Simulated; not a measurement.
# Cu3Au (Auricupride): convergence and level of theory in optics

How far do the settings move the optical read-outs of Cu3Au (Auricupride)?

Program: an electronic-structure code. Level of theory: DFT, PBE, plane-wave PAW, default files, scalar-relativistic, independent-particle optical response without local fields. Results are calculated unless marked as measured.

### Step 1. Set-up

Symmetry: Pm-3m, No. 221, cubic system. Conventional cell: a = 3.740 Å, b = 3.740 Å, c = 3.740 Å, α = 90.00°, β = 90.00°, γ = 90.00°. Nearest to Au lie 12 Cu at 2.64 Å. Nearest to Cu lie 8 Cu at 2.64 Å and 4 Au at 2.64 Å. Farther neighbours are not listed.

### Step 2. Spectrum

The spectrum is a sum over vertical transitions between filled and empty bands at the fixed density, so many empty bands are needed.

Contents of input.yaml:

```yaml
crystal:
  lattice:
    - [3.74, 0.0, 0.0]
    - [0.0, 3.74, 0.0]
    - [0.0, 0.0, 3.74]
  atoms:
    - { symbol: Au, position: [0.0, 0.0, 0.0] }
    - { symbol: Cu, position: [0.5, 0.5, 0.0] }
    - { symbol: Cu, position: [0.5, 0.0, 0.5] }
    - { symbol: Cu, position: [0.0, 0.5, 0.5] }
kpoints:
  mp_grid: { grid: [8, 8, 8] }
scf:
  occupations: { method: fermi_dirac, width: 0.05 }
hamiltonian:
  xc: pbe
  pseudopotentials: { kind: paw }
output:
  optics:
    e_range: [0, 20]
    de: 0.05
    sigma: 0.1
    drude_damping: 0.03
    nscf_kmesh: { grid: [10, 10, 10] }
    bands: { spectra_wanted_up_to: 20 }
```

Started as:

```bash
$ dft run input.yaml --threads 4 --pin off --max-ram 8192MiB --backend cpu --events-out ev --progress --plain --runs-dir out
```

Numbers of over 12 decimals in the logs are rounded to 6 here.

Log:

```text
[...]
Crystal: 4 atoms, lattice volume = 52.314 Å³
Basis set: ecut = 420 eV, 1021 PW (Γ)
Bands: 46, of which v1, the nominal top of the filled ones, is band 38 counted from 1 (37 counted from 0)
[...]
Space group: Pm-3m (ITA 221), of the structure as read, at distance tolerance 3.7e-5 Å
k-points: 35 of 512
[...]
SCF 1 converged in 10 iterations: F = -33024.981990 eV  dr2 = 2.38e-12
[...]
SCF converged after 10 iterations
Free energy (F): -33024.981990 eV
[...]
Fermi energy:    18.288712 eV
[...]
(head of the table of spectra)
# intraband_term = drude
# n_periodic_directions = 3
# eps1_interband_at_0(xx yy zz xy xz yz) = 242.623620 242.623620 242.623620 -0.000000 0.000000 0.000000
# eps1_interband_at_0_completed(xx yy zz) = 242.784654 242.784654 242.784654
# k_sum = mesh_cells
# eps2_relative_error = 0.0027
# drude_weight_relative_error = 0.0069
# eps1_interband_at_0_relative_error = 0.0037
# f_sum_interband_n_eff(xx yy zz) = 27.620381 27.620381 27.620381
# f_sum_interband_n_eff_momentum_only(xx yy zz) = 16.353544 16.353544 16.353544
# fermi_ev = 18.254932
# fermi_mp_grid = 10 10 10
# fermi_mp_shift = 0 0 0
# occupation_method = fermi_dirac
# smearing_width_ev = 5e-2
# drude_damping_ev = 3e-2
# drude_plasma_energy_squared_ev2(xx yy zz xy xz yz) = 53.175878 53.175878 53.175878 0.000000 0.000000 0.000000
# drude_plasma_energy_ev(xx yy zz) = 7.292179 7.292179 7.292179
# f_sum_intraband_n_eff(xx yy zz) = 2.017506 2.017506 2.017506
# f_sum_n_eff(xx yy zz) = 29.637888 29.637888 29.637888 of n_electrons = 76.000000
```

It took 41 s on 4 threads of Intel Xeon 6975P-C (Granite Rapids), shared host; peak memory 1.5 GiB.

This step gave:

- main peak of the optical conductivity above 1 eV, first axis: 14.45 eV
- Drude plasma energy, first axis: 7.292 eV
- bands summed: 73
- spectra valid up to: 35.20 eV
- program's estimate of the k-sum error in Im epsilon: 0.27 %
- electrons in the f-sum: 29.64

The Im ε, any direction has structure finer than the step of the table below, so its rows give means over 1 eV, whole bins alone (the curve runs from 0.3 to 20 eV). Peaks (eV: height): 2.0: 9.49, 3.4: 8.89.

The Im ε, any direction by photon energy; means over each step:

photon energy (eV), Im ε, any direction and a bar:
```
        1         26 ##############################
        2          8 ########
        3          8 ########
        4          7 #######
        5          5 #####
        6          4 ####
        7          4 ###
        8          3 ##
        9          3 ##
       10          2 ##
       11          2 #
       12          2 #
       13          2 #
       14          2 #
       15          2 #
       16          2 #
       17          1 
       18          1 
       19          1
```

### Step 3. Functional LDA

The cell stays as it is, so only the potential changes with the functional.

This step: DFT, LDA, plane-wave PAW, default files, scalar-relativistic, independent-particle optical response without local fields.

Changes to input.yaml since step 2:

```diff
@@ -15,3 +15,3 @@
 hamiltonian:
-  xc: pbe
+  xc: lda
   pseudopotentials: { kind: paw }
```

Log:

```text
[...]
Crystal: 4 atoms, lattice volume = 52.314 Å³
Basis set: ecut = 420 eV, 1021 PW (Γ)
Bands: 46, of which v1, the nominal top of the filled ones, is band 38 counted from 1 (37 counted from 0)
[...]
k-points: 35 of 512
[...]
SCF 1 converged in 11 iterations: F = -32532.192947 eV  dr2 = 8.30e-13
[...]
SCF converged after 11 iterations
Free energy (F): -32532.192947 eV
[...]
Fermi energy:    17.853068 eV
[...]
(head of the table of spectra)
# intraband_term = drude
# n_periodic_directions = 3
[...]
# eps1_interband_at_0_completed(xx yy zz) = 234.584728 234.584728 234.584728
# k_sum = mesh_cells
# eps2_relative_error = 0.0028
# drude_weight_relative_error = 0.0072
# eps1_interband_at_0_relative_error = 0.0037
# f_sum_interband_n_eff(xx yy zz) = 27.687034 27.687034 27.687034
# f_sum_interband_n_eff_momentum_only(xx yy zz) = 16.420512 16.420512 16.420512
# fermi_ev = 17.816397
# fermi_mp_grid = 10 10 10
# fermi_mp_shift = 0 0 0
# occupation_method = fermi_dirac
# smearing_width_ev = 5e-2
# drude_damping_ev = 3e-2
[...]
# drude_plasma_energy_ev(xx yy zz) = 7.258996 7.258996 7.258996
# f_sum_intraband_n_eff(xx yy zz) = 1.999187 1.999187 1.999187
# f_sum_n_eff(xx yy zz) = 29.686221 29.686221 29.686221 of n_electrons = 76.000000
```

Elapsed: 41 s, on 4 threads; peak memory 1.5 GiB.

This step gave:

| Item | Value |
| --- | --- |
| main peak of the optical conductivity above 1 eV, first axis | 14.41 eV |
| Drude plasma energy, first axis | 7.259 eV |
| spectra valid up to | 35.16 eV |
| program's estimate of the k-sum error in Im epsilon | 0.28 % |
| electrons in the f-sum | 29.69 |

The Im ε has structure finer than the step of the table below, so its rows give means over 0.5 eV, whole bins alone (the curve runs from 0.3 to 20 eV). Peaks (eV: height): base run 2.05: 9.49, 3.35: 8.89; functional LDA 2.05: 9.54, 3.30: 8.98.

The runs together. The Im ε by photon energy; means over each step:

| photon energy (eV) | base run | functional LDA |
| --- | --- | --- |
| 1.0 | 16.1 | 17.1 |
| 1.5 | 5.14 | 5.27 |
| 2.0 | 9.17 | 9.20 |
| 2.5 | 8.38 | 8.45 |
| 3.0 | 7.87 | 8.06 |
| 3.5 | 8.47 | 8.40 |
| 4.0 | 6.25 | 6.22 |
| 4.5 | 5.58 | 5.62 |
| 5.0 | 5.18 | 5.20 |
| 5.5 | 4.40 | 4.40 |
| 6.0 | 4.06 | 4.13 |
| 6.5 | 4.13 | 4.20 |
| 7.0 | 3.98 | 4.02 |
| 7.5 | 3.48 | 3.50 |
| 8.0 | 2.99 | 2.99 |
| 8.5 | 2.57 | 2.59 |
| 9.0 | 2.46 | 2.52 |
| 9.5 | 2.62 | 2.69 |
| 10.0 | 2.48 | 2.48 |
| 10.5 | 2.29 | 2.30 |
| 11.0 | 2.18 | 2.19 |
| 11.5 | 2.22 | 2.23 |
| 12.0 | 2.31 | 2.35 |
| 12.5 | 2.47 | 2.49 |
| 13.0 | 2.35 | 2.34 |
| 13.5 | 2.14 | 2.12 |
| 14.0 | 2.05 | 2.06 |
| 14.5 | 2.14 | 2.13 |
| 15.0 | 1.89 | 1.86 |
| 15.5 | 1.72 | 1.69 |
| 16.0 | 1.63 | 1.62 |
| 16.5 | 1.55 | 1.54 |
| 17.0 | 1.48 | 1.46 |
| 17.5 | 1.39 | 1.37 |
| 18.0 | 1.29 | 1.27 |
| 18.5 | 1.24 | 1.22 |
| 19.0 | 1.21 | 1.19 |
| 19.5 | 1.11 | 1.09 |

The conductivity's main peak above 1 eV stays at 14.4 eV and the Drude plasma energy along the first axis goes from 7.29 to 7.26 eV, at about the same cost.

### Step 4. Spin-orbit coupling

Spin-orbit coupling splits p, d and f bands, most on heavy atoms, and doubles the states to solve for.

This step: DFT, PBE, plane-wave PAW, default files, with spin-orbit coupling, independent-particle optical response without local fields.

Changes to input.yaml since step 3:

```diff
@@ -15,4 +15,7 @@
 hamiltonian:
-  xc: lda
-  pseudopotentials: { kind: paw }
+  xc: pbe
+  pseudopotentials: { kind: paw_fr }
+magnetization:
+  noncollinear: true
+  spin_orbit: true
 output:
```

Log:

```text
[...]
Crystal: 4 atoms, lattice volume = 52.314 Å³
Basis set: ecut = 420 eV, 1021 PW (Γ)
Bands: 92, of which v1, the nominal top of the filled ones, is band 76 counted from 1 (75 counted from 0)
[...]
k-points: 35 of 512
[...]
SCF 1 converged in 14 iterations: F = -33063.608026 eV  dr2 = 6.39e-12
[...]
SCF converged after 14 iterations
Magnetization: |M| = 0.0000 μB,  M = (+0.0000, +0.0000, +0.0000) μB
[...]
Free energy (F): -33063.608026 eV
[...]
Fermi energy:    18.293545 eV
[...]
(head of the table of spectra)
# intraband_term = drude
# n_periodic_directions = 3
[...]
# eps1_interband_at_0_completed(xx yy zz) = 187.974033 187.974033 187.974033
# k_sum = mesh_cells
# eps2_relative_error = 0.0030
# drude_weight_relative_error = 0.0035
# eps1_interband_at_0_relative_error = 0.0037
# f_sum_interband_n_eff(xx yy zz) = 27.680479 27.680479 27.680479
# f_sum_interband_n_eff_momentum_only(xx yy zz) = 16.377228 16.377228 16.377228
# fermi_ev = 18.266305
# fermi_mp_grid = 10 10 10
# fermi_mp_shift = 0 0 0
# occupation_method = fermi_dirac
# smearing_width_ev = 5e-2
# drude_damping_ev = 3e-2
[...]
# drude_plasma_energy_ev(xx yy zz) = 6.922824 6.922824 6.922824
# f_sum_intraband_n_eff(xx yy zz) = 1.818305 1.818305 1.818305
# f_sum_n_eff(xx yy zz) = 29.498785 29.498785 29.498785 of n_electrons = 76.000000
```

It took 14 min on 4 threads; peak memory 3.7 GiB.

This step gave:

```
main peak of the optical conductivity above 1 eV, first axis : 12.82 eV
Drude plasma energy, first axis                              : 6.923 eV
bands summed                                                 : 145
spectra valid up to                                          : 35.21 eV
program's estimate of the k-sum error in Im epsilon          : 0.3 %
electrons in the f-sum                                       : 29.50
```

The Im ε has structure finer than the step of the table below, so its rows give means over 0.5 eV, whole bins alone (the curve runs from 0.3 to 20 eV). Peaks (eV: height): base run 2.05: 9.49, 3.35: 8.89.

The runs together. Table of Im ε by photon energy; means over each step:

| photon energy (eV) | base run | spin-orbit coupling |
| --- | --- | --- |
| 1.0 | 16.1 | 18.8 |
| 1.5 | 5.14 | 6.38 |
| 2.0 | 9.17 | 10.1 |
| 2.5 | 8.38 | 8.53 |
| 3.0 | 7.87 | 8.09 |
| 3.5 | 8.47 | 8.30 |
| 4.0 | 6.25 | 6.34 |
| 4.5 | 5.58 | 5.65 |
| 5.0 | 5.18 | 5.35 |
| 5.5 | 4.40 | 4.61 |
| 6.0 | 4.06 | 4.15 |
| 6.5 | 4.13 | 3.98 |
| 7.0 | 3.98 | 3.91 |
| 7.5 | 3.48 | 3.48 |
| 8.0 | 2.99 | 3.02 |
| 8.5 | 2.57 | 2.66 |
| 9.0 | 2.46 | 2.57 |
| 9.5 | 2.62 | 2.65 |
| 10.0 | 2.48 | 2.47 |
| 10.5 | 2.29 | 2.29 |
| 11.0 | 2.18 | 2.21 |
| 11.5 | 2.22 | 2.27 |
| 12.0 | 2.31 | 2.37 |
| 12.5 | 2.47 | 2.45 |
| 13.0 | 2.35 | 2.34 |
| 13.5 | 2.14 | 2.11 |
| 14.0 | 2.05 | 2.08 |
| 14.5 | 2.14 | 2.07 |
| 15.0 | 1.89 | 1.89 |
| 15.5 | 1.72 | 1.71 |
| 16.0 | 1.63 | 1.64 |
| 16.5 | 1.55 | 1.53 |
| 17.0 | 1.48 | 1.45 |
| 17.5 | 1.39 | 1.37 |
| 18.0 | 1.29 | 1.31 |
| 18.5 | 1.24 | 1.25 |
| 19.0 | 1.21 | 1.20 |
| 19.5 | 1.11 | 1.10 |

The conductivity's main peak above 1 eV, at 14.4 eV before, now lies at 12.8 eV and the Drude plasma energy along the first axis goes from 7.29 to 6.92 eV, at 20 times the base run's time.

### Step 5. The ladder

Times are for 4 threads of Intel Xeon 6975P-C (Granite Rapids), shared host. The runs compared:

| no. | run | Drude plasma energy, first axis (eV) | main peak of the optical conductivity above 1 eV, first axis (eV) | time | memory (GiB) |
| --- | --- | --- | --- | --- | --- |
| 1 | spectrum | 7.292 | 14.45 | 41 s | 1.5 |
| 2 | functional LDA | 7.259 | 14.41 | 41 s | 1.5 |
| 3 | spin-orbit coupling | 6.923 | 12.82 | 14 min | 3.7 |

### Step 6. Outcome

```json
{"main peak of the optical conductivity above 1 eV, first axis": "14.4 eV", "Drude plasma energy, first axis": "7.29 eV"}
```

The Drude plasma energy along the first axis moves most in “spin-orbit coupling” (-5 %). It changes by under 1 % in “functional LDA”. Along x the bare Drude plasma energy is 7.3 eV; Re ε first rises through zero at 8.54 eV, higher, since interband strength adds to the carriers'. Im ε is 2.5 there, so the loss peak at that energy is weak. Across the runs of step 5 the Drude plasma energy, first axis runs from 6.92 eV (spin-orbit coupling) to 7.29 eV (spectrum), while the wall time spans a factor of 20. In the base run ε includes the program's bounded estimate of what the bands above those summed add. The carriers' damping of 0.03 eV is typed, not computed; at 0.8 eV the carriers give 11 % of Im ε along the first axis; the rest comes from the sum over bands, which at low energy also holds close bands and the noise of the mesh. Spin-orbit coupling is left out of the base run although heavy atoms are present. The Fermi-Dirac width of 0.05 eV acts as an electron temperature of 580 K in the carriers' term.

[Logs are printed without paths, hosts, clocks, repeated set-up lines and the standing remarks that a program may print on its own settings, such as how far it seeks lower states.]

[Hosts, paths, dates, database ids (printed as entryN), source tags and the programs' standing remarks are cut or masked in the printed files.]
